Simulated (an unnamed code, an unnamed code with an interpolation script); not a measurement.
# Settings in Wannier-interpolated G0W0: K2PdCl4 (P4/mmm)

How do the Wannier model and the GW settings move the interpolated bands of K2PdCl4 (P4/mmm)?

Program: the unnamed code. Level of theory: maximally localised Wannier functions, LDA, plane waves, PAW; PAW set soft_1. Results are calculated unless marked as measured.

### 1. Starting point

It takes space group P4/mmm (No. 123, tetragonal). Conventional cell: a = 7.026 Å, b = 7.026 Å, c = 4.080 Å, α = 90.00°, β = 90.00°, γ = 90.00°. Nearest to K lie 8 Cl at 3.22 Å. Nearest to Pd lie 4 Cl at 2.31 Å. Cl has 1 Pd at 2.31 Å and 4 K at 3.22 Å nearest. Farther neighbours and most contacts between anions are not listed.

The cell and positions come from the Crystallography Open Database and are kept as given unless a step says otherwise.

### 2. Wannier model on 4×4×8

File input.yaml:

```yaml
crystal:
  lattice:
    - [7.0259, 0.0, 0.0]
    - [0.0, 7.0259, 0.0]
    - [0.0, 0.0, 4.0797]
  atoms:
    - { symbol: K, position: [0.0, 0.5, 0.5] }
    - { symbol: K, position: [0.5, 0.0, 0.5] }
    - { symbol: Pd, position: [0.0, 0.0, 0.0] }
    - { symbol: Cl, position: [0.23214, 0.23214, 0.0] }
    - { symbol: Cl, position: [0.76786, 0.23214, 0.0] }
    - { symbol: Cl, position: [0.76786, 0.76786, 0.0] }
    - { symbol: Cl, position: [0.23214, 0.76786, 0.0] }
kpoints:
  mp_grid: { grid: [2, 2, 4] }
hamiltonian:
  xc: lda
  pseudopotentials: { kind: paw, paw: { folder: soft_1 }, xc_functional: pbe }
scf:
  occupations: { method: fixed }
  n_extra_bands: 107
output:
  wannier:
    kmesh: [4, 4, 8]
    projections: [{ species: Cl, l: p, shell: 3 }, { species: Pd, l: d, shell: 4 }]
    minimise: true
    write_hr: true
    seedname: w
    conv_tol: 1.0e-06
    max_iter: 20000
    stability_check: false
    disentanglement:
      window: [-0.84, 10.95]
      frozen_window: [-0.84, 6.39]
      conv_tol: 1.0e-08
```

Started as:

```console
> dft run input.yaml --threads 8 --pin off --max-ram 18432MiB --backend cpu --events-out ev --progress --plain --runs-dir out
```

Numbers of over 12 decimals in the logs are rounded to 6 here.

The log of the run:

```text
scf.n_extra_bands = 107 over 32 filled bands (N_el = 64.0): the run solves 139 bands
Engine: dft, x86_64-unknown-linux-gnu
Pseudopotentials: kind: paw
Pseudopotential: K, paw, valence charge 9, recommended cutoff 420 eV (normal), soft_1/K.paw
Pseudopotential: Pd, paw, valence charge 18, recommended cutoff 420 eV (normal), soft_1/Pd.paw
Pseudopotential: Cl, paw, valence charge 7, recommended cutoff 420 eV (normal), soft_1/Cl.paw
Functional definition: SPW92
  exchange = slater_x
  correlation = pw_c
Crystal: 7 atoms, lattice volume = 201.387 Å³
Basis set: ecut = 420 eV, 3945 PW (Γ)
Bands: 139, of which v1, the nominal top of the filled ones, is band 32 counted from 1 (31 counted from 0)
Symmetry: 16 space group operations
Space group: P4/mmm (ITA 123), of the structure as read, at distance tolerance 5.9e-5 Å
k-points: 9 of 16
Non-local potential: K, projectors of the file, l = 0: 3, l = 1: 2, l = 2: 2
Non-local potential: Pd, projectors of the file, l = 0: 2, l = 1: 2, l = 2: 2, l = 3: 1
Non-local potential: Cl, projectors of the file, l = 0: 2, l = 1: 2, l = 2: 1
PAW form: soft (Blöchl's): semilocal exchange-correlation on the pseudo side does not see the compensation charge
PAW frozen core: K, regenerated for the run's functional, and the local potential with it (the file was generated under x = pbe(κ = 0.804, μ = 0.219515), c = pbe(β = 0.066725))
PAW frozen core: Pd, regenerated for the run's functional, and the local potential with it (the file was generated under x = pbe(κ = 0.804, μ = 0.219515), c = pbe(β = 0.066725))
PAW frozen core: Cl, regenerated for the run's functional, and the local potential with it (the file was generated under x = pbe(κ = 0.804, μ = 0.219515), c = pbe(β = 0.066725))
PAW one-centre angular grid: K, 110 points (default); XC on 64 Gauss nodes
PAW one-centre angular grid: Pd, 590 points (default); XC on 64 Gauss nodes
PAW one-centre angular grid: Cl, 110 points (default); XC on 64 Gauss nodes
Initial density: superposition of atomic densities (chi_scale 0.1, normalization cell, long waves kept (reshape's long-wave potential 0.01 eV rms))
Initial wavefunctions: pseudopotential atomic-orbital guess
Functional: x = slater, c = lda
SCF iter   1: F=—  HF=-14027.551244 eV  |F-HF|=—  |Δ(HF+E_count)|=         —  Δρ=6.59e-2  dr2=1.34e1  ethr=3.10e-3  ⟨swp⟩=4.1  Hψ=4440  notcnv=0  defer=899
preconditioner: auto → Resta (q_TF=auto, 2.254 Å⁻¹)  ε∞=1.5  [insulator: Δε(μ)=1.476 eV  Ē_g=26.227 eV  n_scr=38 (ndim 8)  ℏωp=18.9 eV  f_vac=0.091  ε∞_Penn≈1.5]
SCF iter   2: F=—  HF=-14024.514286 eV  |F-HF|=—  |Δ(HF+E_count)|=    3.04e0  Δρ=4.80e-2  dr2=6.59e0  ethr=3.10e-3  ⟨swp⟩=3.0  Hψ=1777  notcnv=0  defer=928
SCF iter   3: F=—  HF=-14023.259791 eV  |F-HF|=—  |Δ(HF+E_count)|=    1.25e0  Δρ=1.87e-2  dr2=8.73e-1  ethr=3.10e-3  ⟨swp⟩=2.8  Hψ=1750  notcnv=0  defer=925
SCF iter   4: F=—  HF=-14023.026880 eV  |F-HF|=—  |Δ(HF+E_count)|=   2.33e-1  Δρ=6.42e-3  dr2=8.73e-2  ethr=1.36e-3  ⟨swp⟩=2.0  Hψ=1450  notcnv=0  defer=902
SCF iter   5: F=—  HF=-14022.993751 eV  |F-HF|=—  |Δ(HF+E_count)|=   3.31e-2  Δρ=1.18e-3  dr2=3.80e-3  ethr=1.36e-4  ⟨swp⟩=2.7  Hψ=571  notcnv=0  defer=944
SCF iter   6: F=—  HF=-14022.993052 eV  |F-HF|=—  |Δ(HF+E_count)|=   6.99e-4  Δρ=1.89e-4  dr2=1.11e-4  ethr=5.94e-6  ⟨swp⟩=2.0  Hψ=540  notcnv=0  defer=944
SCF iter   7: F=—  HF=-14022.993134 eV  |F-HF|=—  |Δ(HF+E_count)|=   8.19e-5  Δρ=3.14e-5  dr2=3.07e-6  ethr=1.73e-7  ⟨swp⟩=2.2  Hψ=550  notcnv=0  defer=913
SCF iter   8: F=—  HF=-14022.993136 eV  |F-HF|=—  |Δ(HF+E_count)|=   2.08e-6  Δρ=1.61e-5  dr2=6.74e-7  ethr=4.80e-9  ⟨swp⟩=2.6  Hψ=1446  notcnv=0  defer=899
SCF iter   9: F=-14022.993136 eV  HF=-14022.993136 eV  |F-HF|=2.47e-8  |Δ(HF+E_count)|=   4.55e-9  Δρ=2.59e-6  dr2=1.56e-8  ethr=1.56e-10  ⟨swp⟩=14.8  Hψ=11784  notcnv=0
SCF 1 converged in 9 iterations: F = -14022.993136 eV  dr2 = 1.56e-8
[...]
NSCF: frozen V_eff on 34 k-points
the Wannier pass solved 34 of the 128 points of its mesh, and has the states at the others by symmetry: states obtained by the crystal's operations at points that were solved too leave a residual of 5.41e-13 eV (read by the count's bands and the next), within 6.67e-6 eV
SCF converged after 9 iterations
Free energy (F): -14022.993136 eV
Harris-Foulkes:  -14022.993136 eV  (|F-HF|=2.47e-8)
Internal energy: -14022.993136 eV  (E = F + TS)
E sigma→0 (E₀):  -14022.993136 eV
Fermi energy:    2.499158 eV
--- Per-component energies (eV) ---
  E_band       = -730.343342
  E_kinetic    = 1565.930176
  E_local      = -6713.530903  (includes V_loc(G=0)·N_el)
  E_nonlocal   = 539.327575
  E_hartree    = 2675.030025
  E_xc         = -827.737669
  E_vxc        = -965.178162  (∫ρ·V_xc dr)
  E_paw        = -7669.209276  (= ΣΔE_a)
  E_vpaw       = -506.953393  (= ΣTr[D̂ρ^β])
  E_aug_tail   = 0.000626  (compensation charges beyond the density's cutoff)
  E_ewald      = -3594.761391
  E_core_change = 1.957702  (= ΣΔE_core)
  E_smearing   = -0.000000  (= −TS)
  E_closure    = 0.000000  (closes the sum)
  Σ components = -14022.993136   (vs F -14022.993136, Δ=0.00e0)
--- Band table (eV; the first three rows and the last of 9) ---
  k-point 0: bands = [... 28 lower, 1.6305, 1.7096, 2.4186, 2.4186, 4.6954, 6.4816, 7.8306, 9.4373, ... 103 higher]
  k-point 1: bands = [... 28 lower, 1.8047, 1.9951, 2.2976, 2.2976, 4.7141, 7.3409, 7.9967, 8.6680, ... 103 higher]
  k-point 2: bands = [... 28 lower, 1.9121, 2.1939, 2.1939, 2.4222, 4.7329, 6.7955, 8.9646, 9.1515, ... 103 higher]
  k-point 8: bands = [... 28 lower, 2.1139, 2.1139, 2.2091, 2.4992, 4.0379, 7.6175, 9.4459, 9.9495, ... 103 higher]
Error: <dir> a combination of the trial orbitals is all but absent from every band inside the outer window at ik = 3: its weight there is 3.8e-15 of the largest combination's or less, which the computation cannot tell from zero, so that the projections give no starting gauge (the trial orbitals are those of output.wannier.projections, and ik = 3 is k-point 4 of the .win and .amn files); widen output.wannier.disentanglement.window
```

It took 14 s on 8 threads of INTEL XEON PLATINUM 8581C at 2.10GHz (Emerald Rapids), shared host; peak memory 1.7 GiB.

The column dr2 measures how far the density is from self-consistency, as an energy; F and HF (Harris–Foulkes) agree once it is small.

The run ended with an error after its SCF cycle had converged; no result of it is taken.

The program's message: “Error: <dir> a combination of the trial orbitals is all but absent from every band inside the outer window at ik = 3: its weight there is 3.8e-15 of the largest combination's or less, which the comput …”

### 3. Wannier model on 4×4×8

input.yaml: that of step 2 with these lines changed.

```diff
@@ -24,3 +24,6 @@
     kmesh: [4, 4, 8]
-    projections: [{ species: Cl, l: p, shell: 3 }, { species: Pd, l: d, shell: 4 }]
+    projections:
+      - { species: Cl, l: p, shell: 3 }
+      - { species: K, l: s, shell: 4 }
+      - { species: Pd, l: d, shell: 4 }
     minimise: true
@@ -32,4 +35,4 @@
     disentanglement:
-      window: [-0.84, 10.95]
-      frozen_window: [-0.84, 6.39]
+      window: [-0.84, 15.56]
+      frozen_window: [-0.84, 6.79]
       conv_tol: 1.0e-08
```

The log of the run:

```text
scf.n_extra_bands = 107 over 32 filled bands (N_el = 64.0): the run solves 139 bands
Engine: dft, x86_64-unknown-linux-gnu
Pseudopotentials: kind: paw
Pseudopotential: K, paw, valence charge 9, recommended cutoff 420 eV (normal), soft_1/K.paw
Pseudopotential: Pd, paw, valence charge 18, recommended cutoff 420 eV (normal), soft_1/Pd.paw
Pseudopotential: Cl, paw, valence charge 7, recommended cutoff 420 eV (normal), soft_1/Cl.paw
Functional definition: SPW92
  exchange = slater_x
  correlation = pw_c
Crystal: 7 atoms, lattice volume = 201.387 Å³
Basis set: ecut = 420 eV, 3945 PW (Γ)
Bands: 139, of which v1, the nominal top of the filled ones, is band 32 counted from 1 (31 counted from 0)
Symmetry: 16 space group operations
Space group: P4/mmm (ITA 123), of the structure as read, at distance tolerance 5.9e-5 Å
k-points: 9 of 16
Non-local potential: K, projectors of the file, l = 0: 3, l = 1: 2, l = 2: 2
Non-local potential: Pd, projectors of the file, l = 0: 2, l = 1: 2, l = 2: 2, l = 3: 1
Non-local potential: Cl, projectors of the file, l = 0: 2, l = 1: 2, l = 2: 1
PAW form: soft (Blöchl's): semilocal exchange-correlation on the pseudo side does not see the compensation charge
PAW frozen core: K, regenerated for the run's functional, and the local potential with it (the file was generated under x = pbe(κ = 0.804, μ = 0.219515), c = pbe(β = 0.066725))
PAW frozen core: Pd, regenerated for the run's functional, and the local potential with it (the file was generated under x = pbe(κ = 0.804, μ = 0.219515), c = pbe(β = 0.066725))
[...]
SCF converged after 9 iterations
Free energy (F): -14022.993136 eV
Harris-Foulkes:  -14022.993136 eV  (|F-HF|=2.47e-8)
Internal energy: -14022.993136 eV  (E = F + TS)
E sigma→0 (E₀):  -14022.993136 eV
Fermi energy:    2.499158 eV
--- Per-component energies (eV) ---
  E_band       = -730.343342
  E_kinetic    = 1565.930176
  E_local      = -6713.530903  (includes V_loc(G=0)·N_el)
  E_nonlocal   = 539.327575
  E_hartree    = 2675.030025
  E_xc         = -827.737669
  E_vxc        = -965.178162  (∫ρ·V_xc dr)
  E_paw        = -7669.209276  (= ΣΔE_a)
  E_vpaw       = -506.953393  (= ΣTr[D̂ρ^β])
  E_aug_tail   = 0.000626  (compensation charges beyond the density's cutoff)
  E_ewald      = -3594.761391
  E_core_change = 1.957702  (= ΣΔE_core)
  E_smearing   = -0.000000  (= −TS)
  E_closure    = 0.000000  (closes the sum)
  Σ components = -14022.993136   (vs F -14022.993136, Δ=0.00e0)
--- Band table (eV; the first three rows and the last of 9) ---
  k-point 0: bands = [... 28 lower, 1.6305, 1.7096, 2.4186, 2.4186, 4.6954, 6.4816, 7.8306, 9.4373, ... 103 higher]
  k-point 1: bands = [... 28 lower, 1.8047, 1.9951, 2.2976, 2.2976, 4.7141, 7.3409, 7.9967, 8.6680, ... 103 higher]
  k-point 2: bands = [... 28 lower, 1.9121, 2.1939, 2.1939, 2.4222, 4.7329, 6.7955, 8.9646, 9.1515, ... 103 higher]
  k-point 8: bands = [... 28 lower, 2.1139, 2.1139, 2.2091, 2.4992, 4.0379, 7.6175, 9.4459, 9.9495, ... 103 higher]
Error: <dir> a combination of the trial orbitals is all but absent from every band inside the outer window at ik = 4: its weight there is 4.2e-15 of the largest combination's or less, which the computation cannot tell from zero, so that the projections give no starting gauge (the trial orbitals are those of output.wannier.projections, and ik = 4 is k-point 5 of the .win and .amn files); widen output.wannier.disentanglement.window
```

It took 14 s on 8 threads; peak memory 1.7 GiB.

The run ended with an error after its SCF cycle had converged; no result of it is taken.

The program's message: “Error: <dir> a combination of the trial orbitals is all but absent from every band inside the outer window at ik = 4: its weight there is 4.2e-15 of the largest combination's or less, which the comput …”

### 4. Wannier model on 4×4×8

Localised functions give a small Hamiltonian that interpolates between mesh points at no cost.

input.yaml: that of step 3 with these lines changed.

```diff
@@ -24,6 +24,3 @@
     kmesh: [4, 4, 8]
-    projections:
-      - { species: Cl, l: p, shell: 3 }
-      - { species: K, l: s, shell: 4 }
-      - { species: Pd, l: d, shell: 4 }
+    projections: [{ species: Cl, l: p, shell: 3 }, { species: Pd, l: d, shell: 4 }]
     minimise: true
@@ -35,4 +32,4 @@
     disentanglement:
-      window: [-0.84, 15.56]
-      frozen_window: [-0.84, 6.79]
+      window: [-2.21, 7.39]
+      frozen_window: [-2.21, 4.39]
       conv_tol: 1.0e-08
```

The log of the run:

```text
[...]
Crystal: 7 atoms, lattice volume = 201.387 Å³
Basis set: ecut = 420 eV, 3945 PW (Γ)
Bands: 139, of which v1, the nominal top of the filled ones, is band 32 counted from 1 (31 counted from 0)
Symmetry: 16 space group operations
[...]
k-points: 9 of 16
[...]
SCF iter   1: F=—  HF=-14027.551244 eV  |F-HF|=—  |Δ(HF+E_count)|=         —  Δρ=6.59e-2  dr2=1.34e1  ethr=3.10e-3  ⟨swp⟩=4.1  Hψ=4440  notcnv=0  defer=899
[...]
SCF iter   9: F=-14022.993136 eV  HF=-14022.993136 eV  |F-HF|=2.47e-8  |Δ(HF+E_count)|=   4.55e-9  Δρ=2.59e-6  dr2=1.56e-8  ethr=1.56e-10  ⟨swp⟩=14.8  Hψ=11784  notcnv=0
SCF 1 converged in 9 iterations: F = -14022.993136 eV  dr2 = 1.56e-8
[...]
NSCF: frozen V_eff on 34 k-points
[...]
SCF converged after 9 iterations
Free energy (F): -14022.993136 eV
[...]
Internal energy: -14022.993136 eV  (E = F + TS)
E sigma→0 (E₀):  -14022.993136 eV
Fermi energy:    2.499158 eV
[...]
--- Band table (eV; the first three rows and the last of 9) ---
  k-point 0: bands = [... 28 lower, 1.6305, 1.7096, 2.4186, 2.4186, 4.6954, 6.4816, 7.8306, 9.4373, ... 103 higher]
  k-point 1: bands = [... 28 lower, 1.8047, 1.9951, 2.2976, 2.2976, 4.7141, 7.3409, 7.9967, 8.6680, ... 103 higher]
  k-point 2: bands = [... 28 lower, 1.9121, 2.1939, 2.1939, 2.4222, 4.7329, 6.7955, 8.9646, 9.1515, ... 103 higher]
  k-point 8: bands = [... 28 lower, 2.1139, 2.1139, 2.2091, 2.4992, 4.0379, 7.6175, 9.4459, 9.9495, ... 103 higher]
Wannier search: line search 1 of at most 20000: gauge-dependent spread (as the search counts it) 0.4601119 Å², largest recent change 8.1e-2 Å² against conv_tol 1.0e-6 Å², 0 stops escaped
```

Run time: 13 s. Hardware: 8 threads; peak memory 1.7 GiB; 94 s of CPU time.

Numbers from this step:

```
gauge-invariant spread     : 21.34 Å²
diagonal spread            : 7.58e-5 Å²
off-diagonal spread        : 0.3859 Å²
total spread               : 21.73 Å²
least projectability       : 0.7989
localisation steps         : 22
disentanglement steps      : 3
r.m.s. interpolation error : 8.66e-5 eV
r.m.s. error near the gap  : 1.09e-4 eV
```

Near the gap the model misses directly solved bands by 0.1 meV r.m.s. and by 1 meV at most in the window tested. This tests the starting bands, not the corrections carried with them.

Frozen up to 1.89 eV; above it the model need not follow the bands. The electronic bands at the labelled points (eV, zero at the valence-band top):

```tsv
point	band 29	band 30	band 31	band 32	band 33
Γ	-0.87	-0.79	-0.08	-0.08	2.20
halfway	-0.92	-0.62	-0.09	-0.05	2.04
X	-0.90	-0.53	-0.10	-0.02	1.90
halfway	-0.88	-0.32	-0.07	-0.02	1.63
M	-0.87	-0.20	-0.03	-0.03	1.39
halfway	-0.90	-0.43	-0.06	-0.06	1.83
Γ	-0.87	-0.79	-0.08	-0.08	2.20
halfway	-0.69	-0.50	-0.20	-0.20	2.21
Z	-0.59	-0.31	-0.31	-0.08	2.23
halfway	-0.50	-0.36	-0.30	-0.05	2.09
R	-0.45	-0.42	-0.29	-0.02	1.96
halfway	-0.40	-0.35	-0.34	-0.01	1.74
A	-0.39	-0.39	-0.29	0.00	1.54
halfway	-0.41	-0.35	-0.35	-0.03	1.91
Z	-0.59	-0.31	-0.31	-0.08	2.23
jump to X	-0.90	-0.53	-0.10	-0.02	1.90
halfway	-0.53	-0.41	-0.27	-0.17	1.93
R	-0.45	-0.42	-0.29	-0.02	1.96
jump to M	-0.87	-0.20	-0.03	-0.03	1.39
halfway	-0.43	-0.25	-0.23	-0.23	1.46
A	-0.39	-0.39	-0.29	0.00	1.54
```

The same for Kohn-Sham, solved directly:

```tsv
point	band 29	band 30	band 31	band 32	band 33
Γ	-0.87	-0.79	-0.08	-0.08	2.20
X	-0.90	-0.53	-0.10	-0.02	1.90
M	-0.87	-0.20	-0.03	-0.03	1.39
Γ	-0.87	-0.79	-0.08	-0.08	2.20
Z	-0.59	-0.31	-0.31	-0.08	2.23
R	-0.45	-0.42	-0.29	-0.02	1.96
A	-0.39	-0.39	-0.29	0.00	1.54
Z	-0.59	-0.31	-0.31	-0.08	2.23
X	-0.90	-0.53	-0.10	-0.02	1.90
R	-0.45	-0.42	-0.29	-0.02	1.96
M	-0.87	-0.20	-0.03	-0.03	1.39
A	-0.39	-0.39	-0.29	0.00	1.54
```

### 5. Wannier model on 2×2×4

input.yaml: that of step 4 with these lines changed.

```diff
@@ -23,3 +23,3 @@
   wannier:
-    kmesh: [4, 4, 8]
+    kmesh: [2, 2, 4]
     projections: [{ species: Cl, l: p, shell: 3 }, { species: Pd, l: d, shell: 4 }]
```

The log of the run:

```text
[...]
Crystal: 7 atoms, lattice volume = 201.387 Å³
Basis set: ecut = 420 eV, 3945 PW (Γ)
Bands: 139, of which v1, the nominal top of the filled ones, is band 32 counted from 1 (31 counted from 0)
Symmetry: 16 space group operations
[...]
k-points: 9 of 16
[...]
SCF iter   1: F=—  HF=-14027.551244 eV  |F-HF|=—  |Δ(HF+E_count)|=         —  Δρ=6.59e-2  dr2=1.34e1  ethr=3.10e-3  ⟨swp⟩=4.1  Hψ=4440  notcnv=0  defer=899
[...]
SCF iter   9: F=-14022.993136 eV  HF=-14022.993136 eV  |F-HF|=2.47e-8  |Δ(HF+E_count)|=   4.55e-9  Δρ=2.59e-6  dr2=1.56e-8  ethr=1.56e-10  ⟨swp⟩=14.8  Hψ=11784  notcnv=0
SCF 1 converged in 9 iterations: F = -14022.993136 eV  dr2 = 1.56e-8
[...]
SCF converged after 9 iterations
Free energy (F): -14022.993136 eV
[...]
Internal energy: -14022.993136 eV  (E = F + TS)
E sigma→0 (E₀):  -14022.993136 eV
Fermi energy:    2.499158 eV
[...]
--- Band table (eV; the first three rows and the last of 9) ---
  k-point 0: bands = [... 28 lower, 1.6305, 1.7096, 2.4186, 2.4186, 4.6954, 6.4816, 7.8306, 9.4373, ... 103 higher]
  k-point 1: bands = [... 28 lower, 1.8047, 1.9951, 2.2976, 2.2976, 4.7141, 7.3409, 7.9967, 8.6680, ... 103 higher]
  k-point 2: bands = [... 28 lower, 1.9121, 2.1939, 2.1939, 2.4222, 4.7329, 6.7955, 8.9646, 9.1515, ... 103 higher]
  k-point 8: bands = [... 28 lower, 2.1139, 2.1139, 2.2091, 2.4992, 4.0379, 7.6175, 9.4459, 9.9495, ... 103 higher]
[...]
```

It took 5.8 s on 8 threads; peak memory 1.4 GiB; 39 s of CPU time.

This step gave:

```yaml
gauge_invariant_spread: 20.23 Å²
diagonal_spread: 7.66e-5 Å²
off_diagonal_spread: 0.4087 Å²
total_spread: 20.64 Å²
least_projectability: 0.7989
localisation_steps: 14
disentanglement_steps: 3
r_m_s_interpolation_error: 0.002762 eV
r_m_s_error_near_the_gap: 0.003380 eV
```

Near the gap the model misses directly solved bands by 3.4 meV r.m.s. and by 22 meV at most in the window tested. This tests the starting bands, not the corrections carried with them.

Frozen up to 1.89 eV; above it the model need not follow the bands. The electronic bands at the labelled points (eV, zero at the valence-band top; v1 is the highest filled band, c1 the lowest empty one):

```tsv
point	v4	v3	v2	v1	c1
Γ	-0.87	-0.79	-0.08	-0.08	2.20
halfway	-0.92	-0.62	-0.09	-0.05	2.05
X	-0.90	-0.53	-0.10	-0.02	1.90
halfway	-0.88	-0.33	-0.07	-0.02	1.65
M	-0.87	-0.20	-0.03	-0.03	1.39
halfway	-0.90	-0.44	-0.06	-0.06	1.85
Γ	-0.87	-0.79	-0.08	-0.08	2.20
halfway	-0.69	-0.50	-0.20	-0.20	2.21
Z	-0.59	-0.31	-0.31	-0.08	2.23
halfway	-0.50	-0.36	-0.30	-0.05	2.10
R	-0.45	-0.42	-0.29	-0.02	1.96
halfway	-0.40	-0.35	-0.34	-0.01	1.75
A	-0.39	-0.39	-0.29	0.00	1.54
halfway	-0.41	-0.35	-0.35	-0.03	1.93
Z	-0.59	-0.31	-0.31	-0.08	2.23
jump to X	-0.90	-0.53	-0.10	-0.02	1.90
halfway	-0.53	-0.41	-0.27	-0.17	1.93
R	-0.45	-0.42	-0.29	-0.02	1.96
jump to M	-0.87	-0.20	-0.03	-0.03	1.39
halfway	-0.43	-0.25	-0.23	-0.23	1.46
A	-0.39	-0.39	-0.29	0.00	1.54
```

The same for Kohn-Sham, solved directly:

```tsv
point	v4	v3	v2	v1	c1
Γ	-0.87	-0.79	-0.08	-0.08	2.20
X	-0.90	-0.53	-0.10	-0.02	1.90
M	-0.87	-0.20	-0.03	-0.03	1.39
Γ	-0.87	-0.79	-0.08	-0.08	2.20
Z	-0.59	-0.31	-0.31	-0.08	2.23
R	-0.45	-0.42	-0.29	-0.02	1.96
A	-0.39	-0.39	-0.29	0.00	1.54
Z	-0.59	-0.31	-0.31	-0.08	2.23
X	-0.90	-0.53	-0.10	-0.02	1.90
R	-0.45	-0.42	-0.29	-0.02	1.96
M	-0.87	-0.20	-0.03	-0.03	1.39
A	-0.39	-0.39	-0.29	0.00	1.54
```

(Part 1 of 2 ends here.)

[Paths, hosts, dates, memory and timing lines, banners, echoed tables and standing remarks are left out of the program output.]

[Logs are printed without paths, hosts, clocks, repeated set-up lines and the standing remarks that a program may print on its own settings, such as how far it seeks lower states.]

[Runs of the session that timed out or met a known fault of the program may be left out.]

[Hosts, paths, dates, database ids (printed as entryN), source tags and the programs' standing remarks are cut or masked in the printed files.]
